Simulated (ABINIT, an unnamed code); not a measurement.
# Quasiparticle gap of BaZnBO3F (P-6) in ABINIT

How does a plane-wave GW calculation on BaZnBO3F (P-6) run from the first input to the gap?

Method: LDA and many-body steps on it, plane waves, in ABINIT 10.8.3.

Report form: the programs' logs are mostly left out.

### Step 1. Starting point

The structure is hexagonal, space group P-6 (No. 174). Conventional cell: a = 5.066 Å, b = 5.066 Å, c = 4.280 Å, α = 90.00°, β = 90.00°, γ = 120.00°. Ba has 6 O at 2.80 Å and 3 F at 2.92 Å nearest. Nearest to Zn lie 3 O at 1.94 Å and 2 F at 2.14 Å. B has 3 O at 1.37 Å nearest. O has 1 B at 1.37 Å and 1 Zn at 1.94 Å and 2 Ba at 2.80 Å nearest. F has 2 Zn at 2.14 Å and 3 Ba at 2.92 Å nearest. Farther neighbours and most contacts between anions are not listed.

The cell and positions come from the Crystallography Open Database and are kept as given unless a step says otherwise. Spin-orbit coupling is left out unless a step names it.

### Step 2. Ground state

This step: ABINIT 10.8.3; DFT, LDA, plane waves, norm-conserving pseudopotentials.

The ground-state density comes first.

The input, run.abi:

```
acell 3*1.0 Angstrom
rprim 
  5.065789999979 0.000000000005 0.000000000000
  -2.532894999994 4.387102830216 0.000000000000
  0.000000000000 0.000000000000 4.279990000000
ntypat 5
znucl 56 30 5 8 9
natom 7
typat 1 2 3 4 4 4 5
xred 
  0.000000000000 0.000000000000 0.000000000000
  0.333333333333 0.666666666667 0.500000000000
  0.666666666667 0.333333333333 0.500000000000
  0.386200000000 0.313000000000 0.500000000000
  0.926800000000 0.613800000000 0.500000000000
  0.687000000000 0.073200000000 0.500000000000
  0.333333333333 0.666666666667 0.000000000000
pp_dirpath "pseudos"
pseudos "Ba.upf, Zn.upf, B.upf, O.upf, F.upf"
ecut 36
ngkpt 6 6 6
nshiftk 1
shiftk 0 0 0
kptopt 1
chksymbreak 0
nband 36
occopt 1
tolvrs 1e-10
nstep 60
prtwf 0
optforces 0
optstress 0
indata_prefix "in"
outdata_prefix "out"
tmpdata_prefix "tmp"
```

On the command line:

```console
$ OMP_NUM_THREADS=1 mpirun -n 4 abinit run.abi > log
```

Run time: 2.6 min. Hardware: 4 MPI ranks of Arm Neoverse V1, shared host; peak memory 0.47 GiB.

Numbers from this step:

* total energy: -8557.9193 eV
* gap: 3.590 eV
* k of the valence top: 0.3333, 0.3333, 0
* k of the conduction bottom: 0, 0, 0
* least direct gap: 4.188 eV

The gap is indirect, with the least direct gap 0.60 eV higher.

### Step 3. Bands along the symmetry lines

Levels along a band path, at the cheap level, show where the edges lie and whether the meshes to come will hold them.

run.abi, as its differences from that of step 2:

```diff
@@ -20,14 +20,53 @@
 ecut 36
-ngkpt 6 6 6
-nshiftk 1
-shiftk 0 0 0
-kptopt 1
-chksymbreak 0
+iscf -2
+irdden 1
+kptopt 0
+nkpt 39
+kpt 
+  0.00000000 0.00000000 0.00000000
+  0.12500000 0.00000000 0.00000000
+  0.25000000 0.00000000 0.00000000
+  0.37500000 0.00000000 0.00000000
+  0.50000000 0.00000000 0.00000000
+  0.45833333 0.08333333 0.00000000
+  0.41666666 0.16666666 0.00000000
+  0.37500000 0.25000000 0.00000000
+  0.33333333 0.33333333 0.00000000
+  0.25000000 0.25000000 0.00000000
+  0.16666666 0.16666666 0.00000000
+  0.08333333 0.08333333 0.00000000
+  0.00000000 0.00000000 0.00000000
+  0.00000000 0.00000000 0.12500000
+  0.00000000 0.00000000 0.25000000
+  0.00000000 0.00000000 0.37500000
+  0.00000000 0.00000000 0.50000000
+  0.12500000 0.00000000 0.50000000
+  0.25000000 0.00000000 0.50000000
+  0.37500000 0.00000000 0.50000000
+  0.50000000 0.00000000 0.50000000
+  0.45833333 0.08333333 0.50000000
+  0.41666666 0.16666666 0.50000000
+  0.37500000 0.25000000 0.50000000
+  0.33333333 0.33333333 0.50000000
+  0.25000000 0.25000000 0.50000000
+  0.16666666 0.16666666 0.50000000
+  0.08333333 0.08333333 0.50000000
+  0.00000000 0.00000000 0.50000000
+  0.50000000 0.00000000 0.50000000
+  0.50000000 0.00000000 0.37500000
+  0.50000000 0.00000000 0.25000000
+  0.50000000 0.00000000 0.12500000
+  0.50000000 -0.00000000 0.00000000
+  0.33333333 0.33333333 0.50000000
+  0.33333333 0.33333333 0.37500000
+  0.33333333 0.33333333 0.25000000
+  0.33333333 0.33333333 0.12500000
+  0.33333333 0.33333333 0.00000000
+istwfk *1
 nband 36
-occopt 1
-tolvrs 1e-10
-nstep 60
+nbdbuf 2
+tolwfr 1e-08
+nstep 40
 prtwf 0
-optforces 0
-optstress 0
+prtvol 0
 indata_prefix "in"
```

Run time: 76 s. Hardware: 4 MPI ranks; peak memory 0.43 GiB; 5.1 min of CPU time.

Numbers from this step:

```yaml
gap: 3.590 eV
k_of_the_valence_top: 0.3333, 0.3333, 0
k_of_the_conduction_bottom: 0, 0, 0
least_direct_gap: 4.188 eV
```

The gap is 3.590 eV, as in the run before at this level.

Electronic bands along the path, in eV, zero at the top of the highest filled band:

| point | band 26 | band 27 | band 28 | band 29 | band 30 | band 31 | band 32 | band 33 |
| --- | --- | --- | --- | --- | --- | --- | --- | --- |
| Γ | -1.26 | -1.26 | -0.60 | -0.60 | 3.59 | 6.00 | 6.82 | 6.82 |
| halfway | -1.28 | -1.12 | -1.01 | -0.55 | 4.38 | 6.06 | 6.67 | 7.10 |
| M | -1.47 | -1.30 | -0.79 | -0.15 | 4.95 | 6.03 | 6.87 | 7.24 |
| halfway | -1.56 | -1.31 | -0.75 | -0.08 | 4.94 | 6.08 | 6.89 | 7.16 |
| K | -1.69 | -1.32 | -0.71 | 0.00 | 4.92 | 6.18 | 6.91 | 7.07 |
| halfway | -1.29 | -1.19 | -0.94 | -0.47 | 4.56 | 5.97 | 6.75 | 7.05 |
| Γ | -1.26 | -1.26 | -0.60 | -0.60 | 3.59 | 6.00 | 6.82 | 6.82 |
| halfway | -1.06 | -0.79 | -0.65 | -0.65 | 4.49 | 5.99 | 6.97 | 6.97 |
| A | -0.85 | -0.74 | -0.74 | -0.11 | 5.37 | 6.58 | 7.09 | 7.30 |
| halfway | -1.09 | -0.92 | -0.87 | -0.14 | 5.64 | 6.41 | 6.47 | 7.40 |
| L | -1.38 | -1.02 | -0.89 | -0.16 | 5.58 | 6.35 | 6.59 | 7.30 |
| halfway | -1.34 | -1.05 | -0.86 | -0.17 | 5.61 | 6.31 | 6.51 | 7.14 |
| H | -1.28 | -1.10 | -0.81 | -0.18 | 5.63 | 6.26 | 6.45 | 7.03 |
| halfway | -1.18 | -0.94 | -0.89 | -0.14 | 5.68 | 6.38 | 6.42 | 7.42 |
| A | -0.85 | -0.74 | -0.74 | -0.11 | 5.37 | 6.58 | 7.09 | 7.30 |
| jump to L | -1.38 | -1.02 | -0.89 | -0.16 | 5.58 | 6.35 | 6.59 | 7.30 |
| halfway | -1.57 | -0.99 | -0.93 | -0.15 | 5.11 | 6.10 | 7.10 | 7.48 |
| M | -1.47 | -1.30 | -0.79 | -0.15 | 4.95 | 6.03 | 6.87 | 7.24 |
| jump to H | -1.28 | -1.10 | -0.81 | -0.18 | 5.63 | 6.26 | 6.45 | 7.03 |
| halfway | -1.73 | -0.99 | -0.85 | -0.09 | 5.04 | 6.20 | 7.05 | 7.49 |
| K | -1.69 | -1.32 | -0.71 | 0.00 | 4.92 | 6.18 | 6.91 | 7.07 |

### Step 4. Empty states on the mesh, 3×3×2 mesh, 201 bands

The sums over transitions need many empty states on a uniform mesh; this step solves for them.

The input, run.abi:

```
acell 3*1.0 Angstrom
rprim 
  5.065789999979 0.000000000005 0.000000000000
  -2.532894999994 4.387102830216 0.000000000000
  0.000000000000 0.000000000000 4.279990000000
ntypat 5
znucl 56 30 5 8 9
natom 7
typat 1 2 3 4 4 4 5
xred 
  0.000000000000 0.000000000000 0.000000000000
  0.333333333333 0.666666666667 0.500000000000
  0.666666666667 0.333333333333 0.500000000000
  0.386200000000 0.313000000000 0.500000000000
  0.926800000000 0.613800000000 0.500000000000
  0.687000000000 0.073200000000 0.500000000000
  0.333333333333 0.666666666667 0.000000000000
pp_dirpath "pseudos"
pseudos "Ba.upf, Zn.upf, B.upf, O.upf, F.upf"
ecut 36
ngkpt 3 3 2
nshiftk 1
shiftk 0 0 0
kptopt 1
chksymbreak 0
iscf -2
irdden 1
istwfk *1
nband 201
nbdbuf 18
tolwfr 1e-09
nstep 60
prtvol 0
indata_prefix "in"
outdata_prefix "out"
tmpdata_prefix "tmp"
```

Elapsed: 2.1 min, on 4 MPI ranks; peak memory 0.46 GiB; 8.4 min of CPU time.

This step gave:

```
gap                                                           : 3.590 eV
k of the valence top                                          : 0.3333, 0.3333, 0
k of the conduction bottom                                    : 0, 0, 0
least direct gap                                              : 4.188 eV
k points computed                                             : 6
lowest point of the top converged band, above the valence top : 72.0715 eV
```

On this mesh the gap is 3.590 eV.

### Step 5. Screening, 3×3×2 mesh, 183 bands, screening to 176.9 eV

The RPA dielectric matrix is built and inverted for each q.

This step: RPA screening on LDA, plane waves, norm-conserving pseudopotentials.

run.abi, as its differences from that of step 4:

```diff
@@ -25,10 +25,11 @@
 chksymbreak 0
-iscf -2
-irdden 1
 istwfk *1
-nband 201
-nbdbuf 18
-tolwfr 1e-09
-nstep 60
-prtvol 0
+occopt 1
+irdwfk 1
+optdriver 3
+nband 183
+ecuteps 6.5
+inclvkb 2
+awtr 1
+symchi 1
 indata_prefix "in"
```

It took 1.9 min on 4 MPI ranks; peak memory 1.4 GiB.

This step gave:

* ε∞ with local fields, on this mesh, along the program's q direction: 2.917
* the same without local fields: 3.229
* plasma frequency: 29.00 eV
* plane waves in the screening matrix: 525

Local fields lower ε∞ by 10 %. On a Γ-centred mesh this coarse the value itself is usually too large, while a short band sum pulls it down.

### Step 6. Self-energy, 3×3×2 mesh, 183 bands, screening to 176.9 eV

The self-energy is evaluated for the states that the input lists, and the levels follow from it, in one-shot runs by the linearised quasiparticle equation.

This step: G0W0 on LDA, plane waves, norm-conserving pseudopotentials.

run.abi, as its differences from that of step 5:

```diff
@@ -28,8 +28,17 @@
 irdwfk 1
-optdriver 3
+optdriver 4
 nband 183
+gwcalctyp 0
+ecutsigx 36
+symsigma 1
+nkptgw 2
+kptgw 
+  0.3333333333 0.3333333333 0.0000000000
+  0.0000000000 0.0000000000 0.0000000000
+bdgw 
+  28 31
+  28 31
 ecuteps 6.5
-inclvkb 2
-awtr 1
-symchi 1
+irdscr 1
+ppmodel 1
 indata_prefix "in"
```

The job ended after 42 s (4 MPI ranks; peak memory 1.4 GiB; 2.8 min of CPU time).

This step gave:

```
G0W0 gap on the points computed              : 5.763 eV
starting gap on the mesh                     : 3.590 eV
k of the valence top                         : 0.3333, 0.3333, 0
k of the conduction bottom                   : 0, 0, 0
Z at the valence top                         : 0.8
Z at the conduction bottom                   : 0.863
least direct G0W0 gap on the computed points : 6.469 eV
```

The gap on the mesh goes from 3.59 eV to 5.76 eV, a correction of +2.17 eV.

Limits: finite bands, cutoff and mesh; d shell near the gap, gap tends to lie low; no spin-orbit coupling; coarse k mesh. v1 is the top filled band, c1 the lowest empty one. Levels before and after the correction, in eV, zero at the valence-band top of each column:

|  | conduction bottom | valence top |
| --- | --- | --- |
| Kohn-Sham | 3.59 | 0.00 |
| G0W0 | 5.76 | 0.00 |

|  | level | energy (eV) |
| --- | --- | --- |
| Kohn-Sham | (0.333 0.333 0) v2 | -0.705 |
| Kohn-Sham | (0.333 0.333 0) v1 | 0.000 |
| Kohn-Sham | (0.333 0.333 0) c1 | 4.922 |
| Kohn-Sham | (0.333 0.333 0) c2 | 6.184 |
| Kohn-Sham | Γ v2-v1 | -0.598 |
| Kohn-Sham | Γ c1 | 3.590 |
| Kohn-Sham | Γ c2 | 6.003 |
| G0W0 | (0.333 0.333 0) v2 | -0.741 |
| G0W0 | (0.333 0.333 0) v1 | 0.000 |
| G0W0 | (0.333 0.333 0) c1 | 7.060 |
| G0W0 | (0.333 0.333 0) c2 | 8.986 |
| G0W0 | Γ v2-v1 | -0.706 |
| G0W0 | Γ c1 | 5.763 |
| G0W0 | Γ c2 | 8.531 |

### Step 7. Where the time went

Times are wall times on 4 MPI ranks of Arm Neoverse V1, shared host, good to a factor of about two.

| step | time | share | memory (GiB) |
| --- | --- | --- | --- |
| ground state | 2.6 min | 30 % | 0.47 |
| bands along the symmetry lines | 76 s | 15 % | 0.43 |
| empty states on the mesh | 2.1 min | 25 % | 0.46 |
| screening | 1.9 min | 22 % | 1.4 |
| self-energy | 42 s | 8 % | 1.4 |

### Step 8. Results

```json
{
 "LDA gap": "3.59 eV, indirect",
 "G0W0 gap on the mesh": "5.76 eV",
 "GW settings": "3×3×2 mesh, 183 bands, screening to 176.9 eV, Godby-Needs plasmon pole",
 "known limits": "not at the basis limit; d shell near the gap, gap tends to lie low; no spin-orbit coupling; coarse k mesh"
}
```

**Reading.** G0W0 moves the gap on the mesh from 3.59 eV to 5.76 eV (+2.17 eV), with Z of 0.80 and 0.86 at the edges. Local fields lower the RPA ε∞ on this mesh from 3.23 to 2.92; a Γ-centred mesh this coarse tends to raise both, most where the direct gap is narrow, while a short band sum lowers them. Only 2 of the mesh's irreducible points were corrected, so a valley elsewhere could overtake. Bands and cutoff are finite, so the gap is not at the basis limit. The miss can reach some tenths of an eV and take either sign; the mesh is an error of its own. In the G0W0 run levels were corrected at 2 k points alone, so a gap called «on the mesh» is the least over those, and an edge elsewhere would be missed. The 3×3×2 mesh is coarse for this cell, which bears on the long-range parts of exchange and screening. A d shell, filled or nearly so, lies near the gap. One-shot GW converges very slowly in bands there, not always from below, and on a semilocal start the gap tends to come out low; starts rich in exact exchange can overshoot instead. The many-body steps are scalar-relativistic: spin-orbit coupling is not in them.

[Paths, hosts, dates, memory and timing lines, banners, echoed tables and standing remarks are left out of the program output.]

[Logs are printed without paths, hosts, clocks, repeated set-up lines and the standing remarks that a program may print on its own settings, such as how far it seeks lower states.]

[Runs of the session that timed out or met a known fault of the program may be left out.]

[Hosts, paths, dates, database ids (printed as entryN), source tags and the programs' standing remarks are cut or masked in the printed files.]

[G0W0 gaps are taken among the corrected bands and points alone; a level outside them can change the order at an edge.]

[Where the unnamed code stands beside ABINIT at settings called matched, ABINIT's density can come from a denser mesh and the files from another edition; pairs whose starting gaps differed by over 0.03 eV were left out, so agreement reads better than it is.]
